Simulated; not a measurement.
# An electron started on one K atom in KLuS2 (R-3m), part 2 of 2

Question: is an added electron in KLuS2 (R-3m) a free carrier or a small polaron? The trial puts it on one K atom. The model is a cell of 128 host atoms; several levels of theory are compared, with their cost.

Plane-wave PAW DFT, PBE0 form with 0.196 exact exchange; relaxation of all atoms of a supercell at fixed charge in a uniform background.

So far: The starting structure; Relaxation with the electron, PBE0 (α = 0.196).

In doubt: the hybrid run may have settled on a false gap or state (step 2), so the values of those runs are not to be relied on; a hybrid run on one k-point (steps 2, 4), which bears on gaps, levels and energies.

**2. Relaxation with the electron, PBE0 (α = 0.196) (continued)**

Relaxation path:

| step | energy less that of the first step (eV) | largest force component (eV/Å) |
| --- | --- | --- |
| 1 | 0.0000 | 0.8804 |
| 2 | -0.2047 | 0.6310 |
| 3 | -0.6249 | 0.0244 |
| 4 | -0.6249 | 0.0246 |
| 5 | -0.3876 | 0.4181 |
| 6 | -0.6249 | 0.0246 |

Relaxation step 5 was tried and not accepted.

The atoms that moved most (Å, from the sites as typed, ahead of the random displacement):

| atom | dx | dy | dz | length |
| --- | --- | --- | --- | --- |
| S44 | -0.065 | 0.038 | 0.086 | 0.114 |
| S52 | 0.065 | 0.038 | 0.086 | 0.114 |
| S55 | 0.002 | 0.075 | -0.085 | 0.113 |
| S79 | -0.063 | -0.036 | -0.086 | 0.112 |
| S76 | 0.000 | -0.074 | 0.084 | 0.112 |
| S87 | 0.065 | -0.036 | -0.083 | 0.111 |
| S128 | 0.002 | -0.001 | 0.027 | 0.027 |
| S112 | -0.001 | 0.000 | 0.027 | 0.027 |

The moves above count from the input, in which the atoms at the trial site were already displaced.

The atoms nearest to the centre after the run:

```csv
atom,distance (Å)
K85,0.004
S44,3.116
S52,3.117
S55,3.118
S79,3.119
S76,3.119
S87,3.121
K93,3.909
K53,3.909
K77,3.910
K117,3.911
K109,3.911
K61,3.914
```

The sizes of the moments in the atoms' spheres add to about 0.4 μB, shared by more than 30 atoms in effect: the carrier has spread out.

**3. The states that it is compared with**

Its energy has a meaning only beside the cell without the carrier and the carrier left in the undistorted cell, under the same functional.

Times on 1 × NVIDIA GB200 with 32 threads of Arm Neoverse V2, shared host:

```csv
charge,start,kind,largest moment on one atom (μB),time
0,ideal sites,relaxation,-,64 s
−1,the relaxed neutral cell,"single point, state in doubt",0.01,92 s
```

**4. States in the gap, PBE0 (α = 0.196)**

A single point on the relaxed atoms asks for the levels and how far each is spread.

File qm1_M1_trap.hyb/input.yaml:

```yaml
crystal:
  checkpoint: "../qm1_M1_trap.hrelax.run"
  host: checkpoint
total_charge: -1
basis:
  ecutwfc: 420
  xc_grid: 2
hamiltonian:
  xc: { preset: pbe0, exx: 0.196 }
kpoints:
  mp_grid: { grid: [1, 1, 1] }
magnetization:
  spin_polarized: true
  initial_magnetization: 1
  spin_locking: { lock_magnetization: hard }
scf:
  occupations: { method: fixed }
  max_iter: 100
output:
  forces: true
  charged_corrections:
    epsilon: [5.62, 5.62, 4.22]
    static_epsilon: [14.25, 14.25, 7.76]
    defect_position: [0.5, 0.5, 0.5]
  eigenvalues: true
  eigenstates: { localisation: true }
  efg: {}
checkpoint:
  read: "../qm1_M1_trap.hrelax.run"
  write: "../qm1_M1_trap.hyb.run"
  compress: false
  write_wavefunctions: true
  write_every: 100000
```

Run with:

```bash
$ dft run input.yaml --threads 32 --pin off --max-ram 84787MiB --backend cuda --events-out ev --progress --plain --runs-dir out --max-vram 78GiB
```

Numbers of over 12 decimals in the logs are rounded to 6 here.

Output:

```text
[...]
crystal.checkpoint: the structure is that of <dir>, a `relax` run, at its step 6: its result, under {"exchange":"pbe","correlation":"pbe","exx":{"coeff":0.196,"omega":null}} at a charge of -1 e; 128 atoms read, 1 with a starting moment; [...]
Lu: output.efg is read without spin–orbit coupling, which moves field gradients at and beside such atoms by some per cent and up to a factor of two; PAW files take it under magnetization.noncollinear and magnetization.spin_orbit
[...]
GPU FFT provider: cuFFT
GPU libraries: cuBLAS 13.8.1, cuFFT 12.4.0, cuSOLVER 12.3.2
[...]
Crystal: 128 atoms, lattice volume = 3066.520 Å³
Basis set: ecut = 420 eV, 59993 PW (Γ), exchange–correlation on 216×216×216 points (8 copies of the dense FFT grid, shifted against one another)
Bands: 885, of which v1, the nominal top of the filled ones, is band 737 counted from 1 (736 counted from 0)
Symmetry: 1 space group operations
[...]
k-points: 1
[...]
Stability of the state it starts from, as read at its close in the collinear treatment: not read, because the functional holds exact exchange (a hybrid, or Hartree-Fock), whose exchange loop this test does not read (fock_operator); its run was given moments
[...]
GPU buffer pool allocated for 1259712 grid points (all kernels)
[...]
Frozen-core exchange: fock
[...]
SCF iter   2: F=-578620.748201 eV  HF=-578620.748201 eV  |Δ(HF+E_count)|=  2.33e-10  Δρ=1.02e-8 (↑1.02e-8 ↓5.69e-9)  dr2=4.25e-12  dr2_m=1.48e-12  M=1.000 μB ∫|m|=1.203 μB sched 1.00e-12)  Hψ=4020
SCF 1 converged in 2 iterations: F = -578620.748201 eV  dr2 = 4.25e-12
[...]
hybrid outer 1: dexx = +9.983e-12 eV, tail = 1.25e-11 eV
[...]
SCF 2 converged in 2 iterations: F = -578620.748201 eV  dr2 = 4.06e-12
[...]
the search or the solves at the SCF's close seem to have found levels that the self-consistency loop had missed (the run counts 1). By its estimate they hold under 1e-12 electrons; where the run keeps them, the occupations were computed again with them
[...]
Magnetization: 1.0000 μB (737.0000 up, 736.0000 down)
Absolute magnetization: 1.2158 μB (∫|ρ↑−ρ↓|, with the PAW one-centre terms)
[...]
Per-site moments (μB) at R_I (Å): [(0.0016541, 1.283870), (0.00729516, 1.109645), (0.00121544, 1.111364), [... 6 left out ...]
Free energy (F): -578620.748201 eV
[...]
Internal energy: -578620.748201 eV  (E = F + TS)
E sigma→0 (E₀):  -578620.748201 eV
Fermi energy:    9.626742 (↑ 9.626742, ↓ 6.577077) eV
[...]
--- Forces (eV/Å), atoms counted from 1 ---
  atom   1  K     -0.00147889    -0.00232215     0.00835213
  atom   2  Lu     0.00713950     0.00638650     0.00265515
  [... 4 atoms left out ...]
  [... 122 more lines of this table ...]
  max |Σ_I F_I| component: 9.79e-6 eV/Å
--- PAW observables at the nuclei: V_zz in 10²¹ V/m², potentials from the cell's mean, atoms counted from 1 ---
  [...]
F Makov-Payne    = n/a  (the rows are of the electrons' constant alone; dft place-levels tells what screens the charge)
[...]
--- Band table (eV) ---
[...]
```

It took 51 s on 1 × NVIDIA GB200 with 32 threads of Arm Neoverse V2, shared host; peak memory 5.2 GiB; 6.5 min of CPU time.

From eigenstates.tsv, first k-point; energies on the run's zero. The participation number counts the atoms that a state is spread over, of 128; bands count from 0.

```
spin  band  energy (eV)  occupation  participation  largest share on  share
down   730        6.053        1.00           62.5               S63   0.02
down   731        6.190        1.00           79.0               S48   0.02
down   732        6.452        1.00           76.6               S51   0.01
down   733        6.452        1.00           76.6               S43   0.01
down   734        6.577        1.00           74.6               S47   0.01
down   735        6.577        1.00           74.6               S48   0.01
down   736       10.123        0.00          106.0              Lu98   0.02
down   737       10.123        0.00          106.0               Lu2   0.02
down   738       10.139        0.00          105.9               Lu6   0.02
down   739       10.638        0.00           81.9               Lu2   0.02
down   740       10.638        0.00           81.9             Lu102   0.02
  up   731        6.188        1.00           79.1               S48   0.01
  up   732        6.452        1.00           76.6               S51   0.01
  up   733        6.453        1.00           76.6               S83   0.01
  up   734        6.577        1.00           74.6               S47   0.01
  up   735        6.578        1.00           74.6               S48   0.01
  up   736        9.627        1.00          105.5               Lu6   0.02
  up   737       10.115        0.00          106.0               Lu2   0.02
  up   738       10.116        0.00          105.9             Lu102   0.02
  up   739       10.521        0.00           81.5               Lu6   0.02
  up   740       10.630        0.00           81.9               Lu2   0.02
  up   741       10.630        0.00           81.8             Lu102   0.02
```

Under PBE0 form with 0.196 exact exchange at the zone centre alone, the highest filled state is spin up, spread over 106 of 128 atoms, and the lowest empty one, 0.49 eV above it, is spin up, spread over 106 of 128 atoms.

No level is given here: the program refused to align this charged cell with the host.

**5. Relaxing again with PBEsol**

As a control, the same structure relaxes without exact exchange or U. The start is the structure of PBE0 (α = 0.196), where the carrier had already spread, so this step is a weak test of trapping.

File qm1_M1_trap.semirelax/input.yaml:

```yaml
crystal:
  checkpoint: "../qm1_M1_trap.hrelax.run"
  host: checkpoint
total_charge: -1
basis:
  ecutwfc: 420
  xc_grid: 2
hamiltonian:
  xc: pbesol
kpoints:
  mp_grid: { grid: [1, 1, 1] }
magnetization:
  spin_polarized: true
  initial_magnetization: 1
  spin_locking: { lock_magnetization: hard }
scf:
  occupations: { method: fermi_dirac, width: 0.01 }
  max_iter: 100
output:
  forces: true
  charged_corrections:
    epsilon: [5.62, 5.62, 4.22]
    static_epsilon: [14.25, 14.25, 7.76]
    defect_position: [0.5, 0.5, 0.5]
relax:
  f_tol: 0.02
  max_steps: 60
  escape_saddle: false
checkpoint:
  read: "../qm1_M1_trap.hrelax.run"
  write: "../qm1_M1_trap.semirelax.run"
  compress: false
  write_wavefunctions: true
  write_every: 100000
```

It took 12 s on 1 × NVIDIA GB200 with 32 threads; peak memory 4.8 GiB.

The relaxation took 3 steps and gained 0.08 eV, a gain that holds the host's own adjustment to the other functional too.

From the single point at the end of this step. The sizes of the moments in the atoms' spheres add to about 0.3 μB, shared by more than 30 atoms in effect: the carrier has spread out.

No level is given here: the program refused to align this charged cell with the host.

**6. Atoms held, PBE0 (α = 0.4)**

With the atoms held, the share of exact exchange is changed, to see how the carrier and its level follow it. The carrier had already spread in this structure, so this step can't test trapping.

File qm1_M1_trap.hyb2/input.yaml:

```yaml
crystal:
  checkpoint: "../qm1_M1_trap.hrelax.run"
  host: checkpoint
total_charge: -1
basis:
  ecutwfc: 420
  xc_grid: 2
hamiltonian:
  xc: { preset: pbe0, exx: 0.4 }
kpoints:
  mp_grid: { grid: [1, 1, 1] }
magnetization:
  spin_polarized: true
  initial_magnetization: 1
  spin_locking: { lock_magnetization: hard }
scf:
  occupations: { method: fixed }
  max_iter: 100
output:
  forces: true
  charged_corrections:
    epsilon: [5.62, 5.62, 4.22]
    static_epsilon: [14.25, 14.25, 7.76]
    defect_position: [0.5, 0.5, 0.5]
  eigenvalues: true
  eigenstates: { localisation: true }
  efg: {}
checkpoint:
  read: "../qm1_M1_trap.hrelax.run"
  write: "../qm1_M1_trap.hyb2.run"
  compress: false
  write_wavefunctions: true
  write_every: 100000
```

Elapsed: 90 s, on 1 × NVIDIA GB200 with 32 threads; peak memory 5.5 GiB.

The sizes of the moments in the atoms' spheres add to about 0.4 μB, shared by more than 30 atoms in effect: the carrier has spread out.

No level is given here: the program refused to align this charged cell with the host.

**7. All levels of theory side by side**

```csv
level of theory,atoms,atoms that share the moment,localised,time for the trial state
PBE0 (α = 0.196) †,relaxed,more than 30,no,4.6 min
PBEsol,relaxed,more than 30,no,22 s
PBE0 (α = 0.4) †,held,more than 30,no,90 s
```

† Here the hybrid relaxation or its single point carries a warning about the state that it reached (a narrow gap in its semilocal warm-up or between frontier levels), so a lower state with the carrier may exist.

**8. Results**

| Property | Result |
| --- | --- |
| carrier localised (PBEsol) | no |
| state found, lowest state in doubt (PBE0 (α = 0.196)) | spread out |

In words: With PBE0 (α = 0.196) the electron did not stay localised from this start: it is shared by more than 30 of the 128 atoms in effect. The hybrid relaxation or its single point carries a warning about the state that it reached (a narrow gap in its semilocal warm-up or between frontier levels), so a lower state with the carrier may exist; the numbers describe the state found. It spreads at every relaxed level of theory in the table. Semilocal functionals favour spread carriers, so their answer alone decides nothing. A K ion seldom takes an electron in such a compound, so a start there is a weak test. A relaxation step took 37 s with PBE0 (α = 0.196) and 4.1 s with PBEsol. The point with the carrier in the undistorted cell ran without the search for lower states. One trial site was relaxed, so another site or form can lie lower. What this leaves open: spin–orbit coupling, which can matter with heavy atoms, is left out.

[Logs are printed without paths, hosts, clocks, repeated set-up lines and the standing remarks that a program may print on its own settings, such as how far it seeks lower states.]

[Hosts, paths, dates, database ids (printed as entryN), source tags and the programs' standing remarks are cut or masked in the printed files.]

[For some hosts the program warned that the k-mesh of the response run may be too coarse for force constants and the static dielectric constant; such warnings are not shown here.]
